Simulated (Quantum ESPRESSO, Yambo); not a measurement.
# SnS2 (P-3m1): G0W0 with Yambo, start to end, part 3 of 3

Aim: the G0W0 gap of SnS2 (P-3m1) on PBE, step by step.

Quantum ESPRESSO 7.5 and Yambo 5.3.0; PBE and many-body steps on it, plane waves. Known limits of the many-body steps: not at the basis limit; no spin-orbit coupling.

So far. Step 3 (Bands along the symmetry lines): The gap is 1.368 eV, −0.076 eV from the run before at this level. Step 4 (Empty states on the mesh, 6×6×4 mesh, 117 bands): On this mesh the gap is 1.444 eV.

### 6. Screening and self-energy, 6×6×4 mesh, 117 bands, screening to 149.7 eV

G0W0 replaces the xc potential by the self-energy, built once from these orbitals. Only a window of levels is corrected, while the sums run over the empty bands that the input names.

This step: G0W0 on PBE, plane waves, norm-conserving pseudopotentials.

File gw1.in:

```
HF_and_locXC
gw0
dyson
ppa
em1d
rim_cut
RandQpts= 1000000
RandGvec= 1 RL
EXXRLvcs= 84 Ry
VXCRLvcs= 336 Ry
Chimod= "HARTREE"
% BndsRnXp
 1 | 117 |
%
NGsBlkXp= 11 Ry
% LongDrXp
 1 | 1 | 1 |
%
% GbndRnge
 1 | 117 |
%
DysSolver= "n"
ExtendOut
PPAPntXp= 27.21138 eV
% QPkrange
 1 | 1 | 16 | 19 |
 11 | 11 | 16 | 19 |
%
```

Started as:

```
> OMP_NUM_THREADS=1 mpirun -n 4 yambo -F gw1.in -J gw1 -C gw1 > gw1.log
```

The log of the run:

```text
 Yambo, version 5.3.0

 [02] CORE Variables Setup
 =========================

  [... cell, symmetries and grids as in the set-up ...]

  [02.05] Energies & Occupations
  ==============================

  [X] === General ===
  [X] Electronic Temperature                        :  0.000000  0.000000 [eV K]
  [X] Bosonic    Temperature                        :  0.000000  0.000000 [eV K]
  [X] Finite Temperature mode                       : no
  [X] El. density                                   :  0.50124E+24 [cm-3]
  [X] Fermi Level                                   :  7.443394 [eV]

  [X] === Gaps and Widths ===
  [X] Conduction Band Min                           :  1.444298 [eV]
  [X] Valence Band Max                              :  0.000000 [eV]
  [X] Filled Bands                                  :  17
  [X] Empty Bands                                   :   18  117
  [X] Direct Gap                                    :  1.885129 [eV]
  [X] Direct Gap localized at k                     :  11
  [X] Indirect Gap                                  :  1.444298 [eV]
  [X] Indirect Gap between kpts                     :   1  11
  [X] Last valence band width                       :  1.427714 [eV]
  [X] 1st conduction band width                     :  1.684421 [eV]

 [03] Transferred momenta grid and indexing
 ==========================================

 IBZ Q-points                                      :  24
 BZ  Q-points                                      :  144

 K/Q-points units:
 rlu = crystal or reduced units; cc = cartesian coordinates; iku = interal k-units

 Q [ 1]         [rlu]:  0.000000  0.000000  0.000000
 Q [ 2]         [rlu]:  0.000000  0.000000  0.250000
 Q [ 3]         [rlu]:  0.000000  0.000000 -0.500000
 Q [ 4]         [rlu]:  0.35732E-16  0.16667       0.0000
 Q [ 5]         [rlu]:  0.35732E-16  0.16667      0.25000
 Q [ 6]         [rlu]:  0.35732E-16  0.16667     -0.50000
 Q [ 7]         [rlu]:  0.71465E-16  0.33333       0.0000
 Q [ 8]         [rlu]:  0.71465E-16  0.33333      0.25000
 Q [ 9]         [rlu]:  0.71465E-16  0.33333     -0.50000
 Q [10]         [rlu]: -0.10720E-15 -0.50000       0.0000
     [... 12 further rows ...]
 Q [23]         [rlu]:  0.71465E-16  0.33333     -0.25000
 Q [24]         [rlu]: -0.166667  0.500000 -0.250000

 [04] Coloumb potential Random Integration (RIM)
 ===============================================

  [04.01] RIM initialization
  ==========================

  * Diagonal components only detected *

  8 x (sBL volume)        :  0.030105 [a.u.]
  sBZ random points       :  1000000
  Points outside the sBZ  :   7994252
  RL volume               :  0.541887 [a.u.]
  Integrated volume       :  0.542276 [a.u.]

  [04.02] RIM integrals
  =====================

  Gamma point sphere radius             :  0.056428 [a.u.]
  Points outside the sphere             :   799564
  [Int_sBZ(q=0) 1/q^2]*(Vol_sBZ)^(-1/3) =:  7.694904
                                 should be <:  7.795600

  Summary of Coulomb integrals for non-metallic bands |Q|[au] RIM/Bare

  Q [1] 0.100000E-4 0.987083 * Q [2] 0.141044 0.996025
  Q [4] 0.175521 1.084584 * Q [5] 0.225169 1.046747
  Q [22] 0.225169 1.045646 * Q [3] 0.282088 1.005469
  Q [13] 0.304012 1.029769 * Q [6] 0.332237 1.012107
  Q [14] 0.335137 1.022835 * Q [7] 0.351043 1.022292
  Q [8] 0.378318 1.018179 * Q [23] 0.378318 1.017783
  Q [15] 0.414725 1.011363 * Q [9] 0.450339 1.010272
  Q [16] 0.464386 1.013168 * Q [24] 0.485333 1.011276
  Q [17] 0.485333 1.011661 * Q [10] 0.526564 1.010041
  Q [18] 0.543349 1.008046 * Q [11] 0.545127 1.009157
  Q [12] 0.597364 1.006694 * Q [19] 0.608024 1.008026
  Q [20] 0.624169 1.007494 * Q [21] 0.670274 1.005910

 [05] Dipoles
 ============

  [05.01] Setup: observables and procedures
  =========================================

  [WARNING] [x,Vnl] slows the Dipoles computation. To neglect it rename the ns.kb_pp file

 [06] Dynamic Dielectric Matrix (PPA)
 ====================================

 [WR./gw1//ndb.pp]---------------------------------------------------------------
  Brillouin Zone Q/K grids (IBZ/BZ)                :   24  144   24  144
  RL vectors                                       :   7307 [WF]
  Coulomb cutoff potential                         : none
  Electronic Temperature                           :  0.000000 [K]
  Bosonic    Temperature                           :  0.000000 [K]
  PPA    diel. fun.  energies                      : Perdew, Burke & Ernzerhof(X)+Perdew, Burke & Ernzerhof(C)
  wavefunctions                                    : Perdew, Burke & Ernzerhof(X)+Perdew, Burke & Ernzerhof(C)
  Global Gauge                                     : length
  X matrix size                                    :  299
  X band range                                     :    1  117
  X e/h energy range                               : -1.000000 -1.000000 [eV]
  X Time ordering                                  : R
  X Hxc Kernel                                     : HARTREE
  X Drude frequency                                :  0.000000  0.000000
  X poles                                          :  100.0000 [o/o]
  RL vectors in the sum                            :   7307
  [r,Vnl] included                                 : yes
  Field direction                                  :  0.577350E-5  0.577350E-5  0.577350E-5
  BZ energy Double Grid                            : no
  BZ energy DbGd points                            : 0
  BZ Q point size factor                           : -1.000000
  X Optical Averaged directions                    : none

 [07] Local Exchange-Correlation + Non-Local Fock
 ================================================

 [VXC] Plane waves :   47651
 [EXS] Plane waves :   5943

 QP @ state[ 1 ] K range:  1  1
 QP @ state[ 1 ] b range:  16  19
 QP @ state[ 2 ] K range:  11  11
 QP @ state[ 2 ] b range:  16  19

 [xc] Functional : Perdew, Burke & Ernzerhof(X)+Perdew, Burke & Ernzerhof(C)
 [xc] LIBXC used to calculate xc functional
  PP Number of Atomic Species                      :  2
  NLCC RL compoments                               :   47651
  PP Number of Atomic Species                      :  2
  NLCC RL compoments                               :   47651

 [xc] E_xc :  -22.37848 [Ha]
      E_xc :  -44.75696 [Ry]

  Local XC kind (lXC) : Perdew, Burke & Ernzerhof(X)+Perdew, Burke & Ernzerhof(C)
  Non-Local XC kind (nlXC) : Hartree-Fock

  Corrections @ K [1] :  [eV]
 <16|nlXC|16> = -16.09744 -0.72107E-17 <16|lXC|16> = -13.60592 -0.70806E-16
 <17|nlXC|17> = -16.23912 -0.20926E-17 <17|lXC|17> = -13.49571  0.000000
 <18|nlXC|18> = -9.468547  0.11166E-17 <18|lXC|18> = -13.09490  0.000000
 <19|nlXC|19> = -6.640830 -0.11634E-18 <19|lXC|19> = -10.95415  0.000000

  Corrections @ K [11] :  [eV]
 <16|nlXC|16> = -15.85714 -0.90260E-17 <16|lXC|16> = -12.94384  0.000000
 <17|nlXC|17> = -16.04098  0.11568E-16 <17|lXC|17> = -13.41889 -0.37763E-15
 <18|nlXC|18> = -9.202818 -0.27517E-18 <18|lXC|18> = -12.62793 -0.94408E-16
 <19|nlXC|19> = -6.383596 -0.17206E-17 <19|lXC|19> = -10.78453  0.000000

 [08] Dyson equation: Newton solver
 ==================================

  [08.01] G0W0 (W PPA)
  ====================

  [  GW  ] Bands range     :    1  117
  [GW/PPA] G damping       :  0.100000 [eV]

  QP @ state[ 1 ] K range:  1  1
  QP @ state[ 1 ] b range:  16  19
  QP @ state[ 2 ] K range:  11  11
  QP @ state[ 2 ] b range:  16  19

   Sc/G bands                                       :    1  117
   Sc/G damping                                     :  0.100000 ev
   Sc bands terminator                              : no
   Sx RL components                                 :   5943

   QP @ state[ 1 ] K range                          :  1  1
   QP @ state[ 1 ] b range                          :  16  19
   QP @ state[ 2 ] K range                          :  11  11
   QP @ state[ 2 ] b range                          :  16  19
   GF energies kind                                 : Perdew, Burke & Ernzerhof(X)+Perdew, Burke & Ernzerhof(C)
   GF WF`s kind                                     : Perdew, Burke & Ernzerhof(X)+Perdew, Burke & Ernzerhof(C)
   Xs energies kind                                 : Perdew, Burke & Ernzerhof(X)+Perdew, Burke & Ernzerhof(C)
   Xs WF`s kind                                     : Perdew, Burke & Ernzerhof(X)+Perdew, Burke & Ernzerhof(C)

 [11] Game Over & Game summary
```

Numbers from this step:

| Quantity | Value |
| --- | --- |
| G0W0 gap on the points computed | 2.401 eV |
| starting gap on the mesh | 1.444 eV |
| k of the valence top | 0, 0, 0 |
| k of the conduction bottom | 0, -0.5, 0.25 |
| least direct G0W0 gap on the computed points | 2.812 eV |
| Z at the valence top | 0.7710 |
| Z at the conduction bottom | 0.7977 |

The gap on the mesh goes from 1.44 eV to 2.40 eV, a correction of +0.96 eV.

Limits: finite bands, cutoff and mesh; no spin-orbit coupling. v1 is the top filled band, c1 the lowest empty one. The levels before and after the correction (eV, zero at the valence-band top of each column):

```
           conduction bottom  valence top
Kohn-Sham               1.44         0.00
     G0W0               2.40         0.00
```

```
                      level  energy (eV)
Kohn-Sham              Γ v2       -0.317
Kohn-Sham              Γ v1        0.000
Kohn-Sham              Γ c1        1.920
Kohn-Sham              Γ c2        3.729
Kohn-Sham  (0 -0.5 0.25) v2       -0.722
Kohn-Sham  (0 -0.5 0.25) v1       -0.441
Kohn-Sham  (0 -0.5 0.25) c1        1.444
Kohn-Sham  (0 -0.5 0.25) c2        4.586
     G0W0              Γ v2       -0.241
     G0W0              Γ v1        0.000
     G0W0              Γ c1        2.897
     G0W0              Γ c2        4.641
     G0W0  (0 -0.5 0.25) v2       -0.765
     G0W0  (0 -0.5 0.25) v1       -0.410
     G0W0  (0 -0.5 0.25) c1        2.401
     G0W0  (0 -0.5 0.25) c2        5.482
```

### 7. Where the time went

Times are wall times on the hardware named with each run, good to a factor of about two.

```
                          step    time  memory (GiB)
                  ground state    30 s          0.39
bands along the symmetry lines    22 s          0.32
      empty states on the mesh    51 s           0.5
```

### 8. Results

* PBE gap: 1.37 eV, indirect
* G0W0 gap on the mesh: 2.40 eV
* G0W0 gap over the zone (rigid shift): 2.33 eV
* GW settings: 6×6×4 mesh, 117 bands, screening to 149.7 eV, Godby-Needs plasmon pole
* known limits: not at the basis limit; no spin-orbit coupling

G0W0 moves the gap on the mesh from 1.44 eV to 2.40 eV (+0.96 eV), with Z of 0.77 and 0.80 at the edges. The mesh misses the band edges by 0.08 eV in all; a rigid shift gives 2.33 eV for the zone. Only 2 of the mesh's irreducible points were corrected, so a valley elsewhere could overtake. The dearest step here is «screening and self-energy». Bands and cutoff are finite, so the gap is not at the basis limit. The miss can reach some tenths of an eV and take either sign; the mesh is an error of its own. In the G0W0 run levels were corrected at 2 k points alone, so a gap called «on the mesh» is the least over those, and an edge elsewhere would be missed. A denser mesh or path gives a starting gap of 1.37 eV: the GW mesh misses a band edge, so its gaps are not the fundamental one. The many-body steps are scalar-relativistic: spin-orbit coupling is not in them.

[Paths, hosts, dates, memory and timing lines, banners, echoed tables and standing remarks are left out of the program output.]

[Logs are printed without paths, hosts, clocks, repeated set-up lines and the standing remarks that a program may print on its own settings, such as how far it seeks lower states.]

[Runs of the session that timed out or met a known fault of the program may be left out.]

[Hosts, paths, dates, database ids (printed as entryN), source tags and the programs' standing remarks are cut or masked in the printed files.]
